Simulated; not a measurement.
# Debugging a many-body input for BiTeI (P3m1)

Aim: the G0W0 gap of BiTeI (P3m1). The first input has a fault.

Main program and level: unnamed code; G0W0 on LDA, plane waves, PAW; PAW set soft_1.

## (1) Starting point

It takes space group P3m1 (No. 156, trigonal). Conventional cell: a = 4.339 Å, b = 4.339 Å, c = 6.854 Å, α = 90.00°, β = 90.00°, γ = 120.00°. Nearest to Bi lie 3 Te at 3.02 Å and 3 I at 3.25 Å. Te has 3 Bi at 3.02 Å nearest. Nearest to I lie 3 Bi at 3.25 Å. Farther neighbours and most contacts between anions are not listed.

Coordinates:

```cif
data_structure
_symmetry_space_group_name_H-M 'P 1'
_symmetry_Int_Tables_number 1
_cell_length_a 4.3391
_cell_length_b 4.3391
_cell_length_c 6.8540
_cell_angle_alpha 90.000
_cell_angle_beta 90.000
_cell_angle_gamma 120.000
_cell_volume 111.76
loop_
_atom_site_label
_atom_site_type_symbol
_atom_site_fract_x
_atom_site_fract_y
_atom_site_fract_z
_atom_site_occupancy
Bi1 Bi 0.00000 0.00000 0.92104 1
Te2 Te 0.66667 0.33333 0.67494 1
I3 I 0.33333 0.66667 0.22332 1
```

Geometry: measured lattice cell, ions relaxed with LDA; the structure entry is the Materials Project's. The runs that relaxed it are not among those shown. Spin-orbit coupling is left out unless a step names it.

## (2) First try

The input, input.yaml:

```yaml
crystal:
  lattice:
    - [4.3391, 0.0, 0.0]
    - [-2.16955, 3.757771, 0.0]
    - [0.0, 0.0, 6.854]
  atoms:
    - { symbol: Bi, position: [0.0, 0.0, 0.921036962] }
    - { symbol: Te, position: [0.6666666667, 0.3333333333, 0.6749445751] }
    - { symbol: I, position: [0.3333333333, 0.6666666667, 0.2233184529] }
kpoints:
  mp_grid: { grid: [2, 2, 2] }
hamiltonian:
  xc: lda
  pseudopotentials: { kind: paw, paw: { folder: soft_1 }, xc_functional: pbe }
scf:
  occupations: { method: fixed }
gw:
  n_empty_bands: 181
  ecut_chi: 80
  qp_bands: [v2, c2]
  qp_kpoints: band_edges
  screening: { model: contour_deformation }
```

Launch:

```sh
$ dft run input.yaml --threads 3 --pin off --max-ram 92160MiB --backend cuda --events-out ev --progress --plain --runs-dir out --devices 1 --max-vram 13GiB
```

Numbers of over 12 decimals in the logs are rounded to 6 here.

What it wrote:

```text
GPUs: using 1 of 1 available (devices: 1).
Engine: dft, x86_64-unknown-linux-gnu
Pseudopotentials: kind: paw
Pseudopotential: Bi, paw, valence charge 15, recommended cutoff 420 eV (normal), soft_1/Bi.paw
Pseudopotential: Te, paw, valence charge 16, recommended cutoff 420 eV (normal), soft_1/Te.paw
Pseudopotential: I, paw, valence charge 17, recommended cutoff 420 eV (normal), soft_1/I.paw
Functional definition: SPW92
  exchange = slater_x
  correlation = pw_c
concurrent solve slots: 2 of 3 are kept, ahead of what memory takes: no pass of the eigensolver takes more rounds on 2
device memory: the entry about to start is reckoned to put 1.0 GiB on a device that reports 58.4 GiB free (of which the cap on the GPU budget leaves the run 13.0 GiB)
GPU FFT provider: cuFFT
GPU libraries: cuBLAS 13.8.2, cuFFT 12.4.0, cuSOLVER 12.3.4
Crystal: 3 atoms, lattice volume = 111.757 Å³
Basis set: ecut = 420 eV, 2213 PW (Γ)
Bands: 29, of which v1, the nominal top of the filled ones, is band 24 counted from 1 (23 counted from 0)
Symmetry: 6 space group operations
Space group: P3m1 (ITA 156), of the structure as read, at distance tolerance 4.8e-5 Å
k-points: 4 of 8
Non-local potential: Bi, projectors of the file, l = 0: 2, l = 1: 2, l = 2: 2, l = 3: 1
Non-local potential: Te, projectors of the file, l = 0: 2, l = 1: 2, l = 2: 2, l = 3: 1
Non-local potential: I, projectors of the file, l = 0: 2, l = 1: 2, l = 2: 2, l = 3: 1
PAW form: soft (Blöchl's): semilocal exchange-correlation on the pseudo side does not see the compensation charge
PAW frozen core: Bi, regenerated for the run's functional, and the local potential with it (the file was generated under x = pbe(κ = 0.804, μ = 0.219515), c = pbe(β = 0.066725))
PAW frozen core: Te, regenerated for the run's functional, and the local potential with it (the file was generated under x = pbe(κ = 0.804, μ = 0.219515), c = pbe(β = 0.066725))
PAW frozen core: I, regenerated for the run's functional, and the local potential with it (the file was generated under x = pbe(κ = 0.804, μ = 0.219515), c = pbe(β = 0.066725))
PAW one-centre angular grid: Bi, 590 points (default); XC on 64 Gauss nodes
PAW one-centre angular grid: Te, 590 points (default); XC on 64 Gauss nodes
PAW one-centre angular grid: I, 590 points (default); XC on 64 Gauss nodes
Initial density: superposition of atomic densities (chi_scale 0.1, normalization cell, long waves kept (reshape's long-wave potential 0.16 eV rms))
Initial wavefunctions: pseudopotential atomic-orbital guess
GPU buffer pool allocated for 43200 grid points (all kernels)
GPU transforms: local potential and band sums: pruned to the plane-wave sphere, on 30×30×45
Functional: x = slater, c = lda
SCF iter   1: F=—  HF=-26273.590227 eV  |F-HF|=—  |Δ(HF+E_count)|=         —  Δρ=4.85e-2  dr2=1.43e1  ethr=3.10e-3  ⟨swp⟩=5.0  Hψ=427  notcnv=0  defer=10
preconditioner: auto → Resta (q_TF=auto, 2.370 Å⁻¹)  ε∞=3.9  [insulator: Δε(μ)=1.020 eV  Ē_g=8.794 eV  n_scr=22 (ndim 8)  ℏωp=14.9 eV  f_vac=0.036  ε∞_Penn≈3.9]
SCF iter   2: F=—  HF=-26271.360389 eV  |F-HF|=—  |Δ(HF+E_count)|=    2.23e0  Δρ=1.34e-2  dr2=2.65e-1  ethr=3.10e-3  ⟨swp⟩=3.8  Hψ=335  notcnv=0  defer=10
SCF iter   3: F=—  HF=-26271.338605 eV  |F-HF|=—  |Δ(HF+E_count)|=   2.18e-2  Δρ=7.67e-3  dr2=7.41e-2  ethr=5.51e-4  ⟨swp⟩=2.2  Hψ=160  notcnv=0  defer=10
SCF iter   4: F=—  HF=-26271.337291 eV  |F-HF|=—  |Δ(HF+E_count)|=   1.31e-3  Δρ=1.10e-3  dr2=2.92e-3  ethr=1.54e-4  ⟨swp⟩=2.8  Hψ=163  notcnv=0  defer=11
SCF iter   5: F=—  HF=-26271.337146 eV  |F-HF|=—  |Δ(HF+E_count)|=   1.46e-4  Δρ=3.88e-4  dr2=4.60e-4  ethr=6.08e-6  ⟨swp⟩=2.5  Hψ=147  notcnv=0  defer=10
SCF iter   6: F=—  HF=-26271.337149 eV  |F-HF|=—  |Δ(HF+E_count)|=   3.80e-6  Δρ=1.39e-4  dr2=7.41e-5  ethr=9.59e-7  ⟨swp⟩=2.0  Hψ=155  notcnv=0  defer=10
SCF iter   7: F=—  HF=-26271.337142 eV  |F-HF|=—  |Δ(HF+E_count)|=   7.03e-6  Δρ=4.22e-5  dr2=3.00e-6  ethr=1.54e-7  ⟨swp⟩=2.2  Hψ=176  notcnv=0  defer=10
SCF iter   8: F=—  HF=-26271.337143 eV  |F-HF|=—  |Δ(HF+E_count)|=   9.09e-7  Δρ=7.97e-6  dr2=1.26e-7  ethr=6.24e-9  ⟨swp⟩=2.5  Hψ=193  notcnv=0  defer=10
SCF iter   9: F=-26271.337143 eV  HF=-26271.337143 eV  |F-HF|=3.99e-9  |Δ(HF+E_count)|=   3.99e-8  Δρ=2.25e-6  dr2=1.20e-8  ethr=2.08e-10  ⟨swp⟩=13.8  Hψ=577  notcnv=0
SCF 1 converged in 9 iterations: F = -26271.337143 eV  dr2 = 1.20e-8
[...]
concurrent solve slots: 2 of 3 are kept, ahead of what memory takes: no pass of the eigensolver takes more rounds on 2
device memory: the entry about to start is reckoned to put 1.3 GiB on a device that reports 59.0 GiB free (of which the cap on the GPU budget leaves the run 13.0 GiB)
NSCF: frozen V_eff on 4 k-points
[...]
concurrent solve slots: 2 of 3 are kept, ahead of what memory takes: no pass of the eigensolver takes more rounds on 2
device memory: the entry about to start is reckoned to put 2.6 GiB on a device that reports 59.1 GiB free (of which the cap on the GPU budget leaves the run 13.0 GiB)
NSCF: frozen V_eff on 4 k-points
G₀W₀ screening: q 1/4
[... further progress lines ...]
device memory: the entry about to start is reckoned to put 0.5 GiB on a device that reports 61.5 GiB free (of which the cap on the GPU budget leaves the run 13.0 GiB)
NSCF: frozen V_eff on 1 k-points
device memory: the entry about to start is reckoned to put 0.5 GiB on a device that reports 61.5 GiB free (of which the cap on the GPU budget leaves the run 13.0 GiB)
NSCF: frozen V_eff on 1 k-points
SCF converged after 9 iterations
Free energy (F): -26271.337143 eV
Harris-Foulkes:  -26271.337143 eV  (|F-HF|=3.99e-9)
Internal energy: -26271.337143 eV  (E = F + TS)
E sigma→0 (E₀):  -26271.337143 eV
Fermi energy:    7.147822 eV
--- Per-component energies (eV) ---
  E_band       = -776.757425
  E_kinetic    = 587.906371
  E_local      = -5372.933661  (includes V_loc(G=0)·N_el)
  E_nonlocal   = 606.290738
  E_hartree    = 2386.828144
  E_xc         = -381.267380
  E_vxc        = -346.547026  (∫ρ·V_xc dr)
  E_paw        = -19496.521499  (= ΣΔE_a)
  E_vpaw       = -1025.128429  (= ΣTr[D̂ρ^β])
  E_aug_tail   = -0.002176  (compensation charges beyond the density's cutoff)
  E_ewald      = -4603.092693
  E_core_change = 1.455012  (= ΣΔE_core)
  E_smearing   = -0.000000  (= −TS)
  E_closure    = 0.000000  (closes the sum)
  Σ components = -26271.337143   (vs F -26271.337143, Δ=0.00e0)
--- Band table (eV) ---
  k-point 0: bands = [... 20 lower, 5.7641, 6.2844, 6.2844, 6.3359, 8.6696, 9.2097, 9.2097, 12.9691, ... 1 higher]
  k-point 1: bands = [... 20 lower, 5.6647, 6.5063, 6.5063, 7.1478, 8.1664, 8.9169, 8.9169, 12.4801, ... 1 higher]
  k-point 2: bands = [... 20 lower, 4.3727, 4.7231, 6.2787, 6.6486, 8.6519, 9.6558, 11.0870, 11.1880, ... 1 higher]
  k-point 3: bands = [... 20 lower, 4.6050, 5.3037, 5.7464, 6.0518, 9.3111, 9.6044, 10.3618, 11.9351, ... 1 higher]
--- G₀W₀: contour deformation, 7 samples at zero and on the imaginary axis and 1 off it, 8 q-points, 181 empty bands' worth ---
  eigenvalues of the whole cell's RPA ε∞ on this k-mesh (on a slab, of 1 + 4πα/V) = 19.3354, 26.9635, 26.9635; static W/v taken at q = 0 is 0.037228
  gw.qp_kpoints: band_edges: 4 of 4 stored k-points solved, in 1 pass; an edge of the gap read off the rows below is read off those points alone
    ik  band        ε_KS         Σx   Σc(E_QP)       V_xc       Z   E_QP_lin       E_QP  E_QP is
     0    23      6.2844   -16.5981     2.0241   -14.3950  0.7307     6.1045     6.1054  root
     0    24      6.3359   -15.5263     1.4985   -14.0594  0.7286     6.3674     6.3675  root
     0    25      8.6696    -9.3439    -3.6762   -13.4256  0.7433     9.0816     9.0751  root
     0    26      9.2097    -9.7845    -3.7673   -14.0292  0.7421     9.6947     9.6870  root
     1    23      6.5063   -16.9036     2.0013   -14.7121  0.7382     6.3153     6.3161  root
     1    24      7.1478   -15.8495     1.1916   -14.6676  0.7508     7.1575     7.1575  root
     1    25      8.1664    -9.2192    -3.7424   -13.4251  0.7616     8.6340     8.6298  root
     1    26      8.9169    -9.4506    -3.6678   -13.5841  0.7523     9.3877     9.3826  root
     2    23      6.2787   -17.0284     2.0686   -14.7395  0.7392     6.0572     6.0584  root
     2    24      6.6486   -16.2495     1.5455   -14.6051  0.7465     6.5495     6.5498  root
     2    25      8.6519    -8.6613    -3.7028   -12.7914  0.7627     9.0832     9.0792  root
     2    26      9.6558    -9.4642    -3.6852   -13.6201  0.7519    10.1313    10.1265  root
     3    23      5.7464   -16.5935     2.2657   -14.0879  0.7200     5.5043     5.5066  root
     3    24      6.0518   -16.3638     1.8418   -14.3496  0.7383     5.8786     5.8795  root
     3    25      9.3111    -8.2266    -3.6018   -12.1968  0.7649     9.6830     9.6793  root
     3    26      9.6044    -9.2307    -3.8749   -13.4850  0.7157     9.9902     9.9838  root
```

It took 6.5 s on 1 × NVIDIA H100 80GB HBM3 (shared by 6 runs) with 3 threads of AMD EPYC 7R13 (Zen 3), shared host; peak memory 1.1 GiB.

Reading the cycles: dr2 is the Hartree energy of the density residual (eV), the measure of convergence; HF is the Harris–Foulkes estimate of the energy, which meets the free energy F at convergence.

**What went wrong?**

The run ended normally, though the input holds a fault or crude settings.

The fault: G0W0 on a mesh far too coarse. So few points can't sample the density or the screening, and the band edges may lie elsewhere in the zone.

It printed a gap of 1.47 eV, which is an artefact of the settings.

## (3) A better input

G0W0 replaces the xc potential by the self-energy, built once from these orbitals. Only a window of levels is corrected, while the sums run over the empty bands that the input names. This step takes PAW set soft_1 files.

input.yaml: that of step 2 with these lines changed.

```diff
@@ -10,3 +10,3 @@
 kpoints:
-  mp_grid: { grid: [2, 2, 2] }
+  mp_grid: { grid: [6, 6, 2] }
 hamiltonian:
@@ -17,4 +17,4 @@
 gw:
-  n_empty_bands: 181
-  ecut_chi: 80
+  n_empty_bands: 333
+  ecut_chi: 120
   qp_bands: [v2, c2]
```

What it wrote:

```text
GPUs: using 1 of 1 available (devices: 1).
[...]
GPU FFT provider: cuFFT
GPU libraries: cuBLAS 13.8.2, cuFFT 12.4.0, cuSOLVER 12.3.4
Crystal: 3 atoms, lattice volume = 111.757 Å³
Basis set: ecut = 420 eV, 2213 PW (Γ)
Bands: 29, of which v1, the nominal top of the filled ones, is band 24 counted from 1 (23 counted from 0)
[... 1 set-up line as in the run before ...]
[...]
k-points: 14 of 72 (time reversal used)
[...]
GPU buffer pool allocated for 43200 grid points (all kernels)
[...]
SCF iter   1: F=—  HF=-26274.070321 eV  |F-HF|=—  |Δ(HF+E_count)|=         —  Δρ=4.55e-2  dr2=1.19e1  ethr=3.10e-3  ⟨swp⟩=5.0  Hψ=1507  notcnv=0  defer=33
[...]
SCF iter   8: F=-26272.032416 eV  HF=-26272.032416 eV  |F-HF|=1.61e-8  |Δ(HF+E_count)|=   4.22e-7  Δρ=6.87e-6  dr2=7.71e-8  ethr=2.08e-10  ⟨swp⟩=13.4  Hψ=2306  notcnv=0
SCF 1 converged in 8 iterations: F = -26272.032416 eV  dr2 = 7.71e-8
[...]
0    23      6.1986   -15.9976     1.2537   -14.4373  0.7384     5.8898     5.8919  root
     0    24      6.2768   -15.4070     1.0783   -14.1244  0.7372     6.0715     6.0725  root
     0    25      8.6019    -9.8110    -3.3109   -13.4107  0.7645     8.8920     8.8907  root
     0    26      9.1446   -10.3296    -3.4052   -14.0489  0.7541     9.4607     9.4587  root
     1    23      6.4222   -16.2686     1.2065   -14.7430  0.7422     6.1009     6.1031  root
     1    24      7.0369   -15.1195     0.3236   -14.6499  0.7545     6.8906     6.8909  root
     1    25      8.1500   -10.0289    -3.1474   -13.4855  0.7737     8.4606     8.4592  root
     1    26      8.8585   -10.0693    -3.2400   -13.6141  0.7605     9.1648     9.1633  root
[...]
13    23      6.2733   -16.3692     1.5134   -14.5103  0.7329     5.9248     5.9278  root
    13    24      6.6020   -16.3530     1.1219   -14.9575  0.7436     6.3268     6.3283  root
    13    25      8.9993    -8.9079    -3.4777   -12.6878  0.7639     9.3031     9.3014  root
    13    26      9.4981    -9.1231    -3.7273   -13.1968  0.7581     9.8471     9.8444  root
[key lines of the parts left out:]
SCF converged after 8 iterations
Free energy (F): -26272.032416 eV
Fermi energy:    7.036900 eV
```

It took 26 s on 1 × NVIDIA H100 80GB HBM3 (shared by 6 runs) with 3 threads; peak memory 1.5 GiB; 36 s of CPU time.

This step gave:

- bands summed: 357
- RPA ε∞ on this mesh (eigenvalues): 9.559, 13.93, 13.93
- plane waves in the screening matrix: 313
- q-points in the mesh: 72
- G0W0 gap on the mesh: 1.568 eV
- k of the valence top: 0, 0, -0.5
- k of the conduction bottom: 0, 0, -0.5
- starting gap on the mesh: 1.113 eV
- Z at the valence top: 0.7545
- Z at the conduction bottom: 0.7737
- least direct G0W0 gap on the computed points: 1.568 eV

The gap on the mesh goes from 1.11 eV to 1.57 eV, a correction of +0.46 eV. Between the two edge states, bare exchange in place of the xc potential would open the gap by 3.93 eV, and correlation takes back 3.47 eV.

## (4) Outcome

| Item | Value |
| --- | --- |
| first try | converged after 6.5 s |
| better run | G0W0 gap on the mesh 1.57 eV (6×6×2 mesh, 333 empty bands, screening to 120 eV, PAW set soft_1 files) |

In words: The second run differs in: mesh, empty bands and screening cutoff (eV). Bands and cutoff are finite, so the gap is not at the basis limit. The miss can reach some tenths of an eV and take either sign; the mesh is an error of its own. The 6×6×2 mesh is coarse for this cell (its supercell is 14 Å along the shortest edge). The RPA ε∞ on it, from the LDA start, is 9.56 and 13.93; such meshes misread the long-range screening, most where the gap is narrow. Where an edge is built on 6p states of lead, bismuth or thallium, scalar-relativistic gaps usually stand too wide, by a few tenths to over one eV. The many-body steps are scalar-relativistic: spin-orbit coupling is not in them.

[Paths, hosts, dates, memory and timing lines, banners, echoed tables and standing remarks are left out of the program output.]

[Logs are printed without paths, hosts, clocks, repeated set-up lines and the standing remarks that a program may print on its own settings, such as how far it seeks lower states.]

[Runs of the session that timed out or met a known fault of the program may be left out.]

[Cells called generated may have been cut or substituted from an entry of the Crystallography Open Database or the Materials Project.]

[Hosts, paths, dates, database ids (printed as entryN), source tags and the programs' standing remarks are cut or masked in the printed files.]
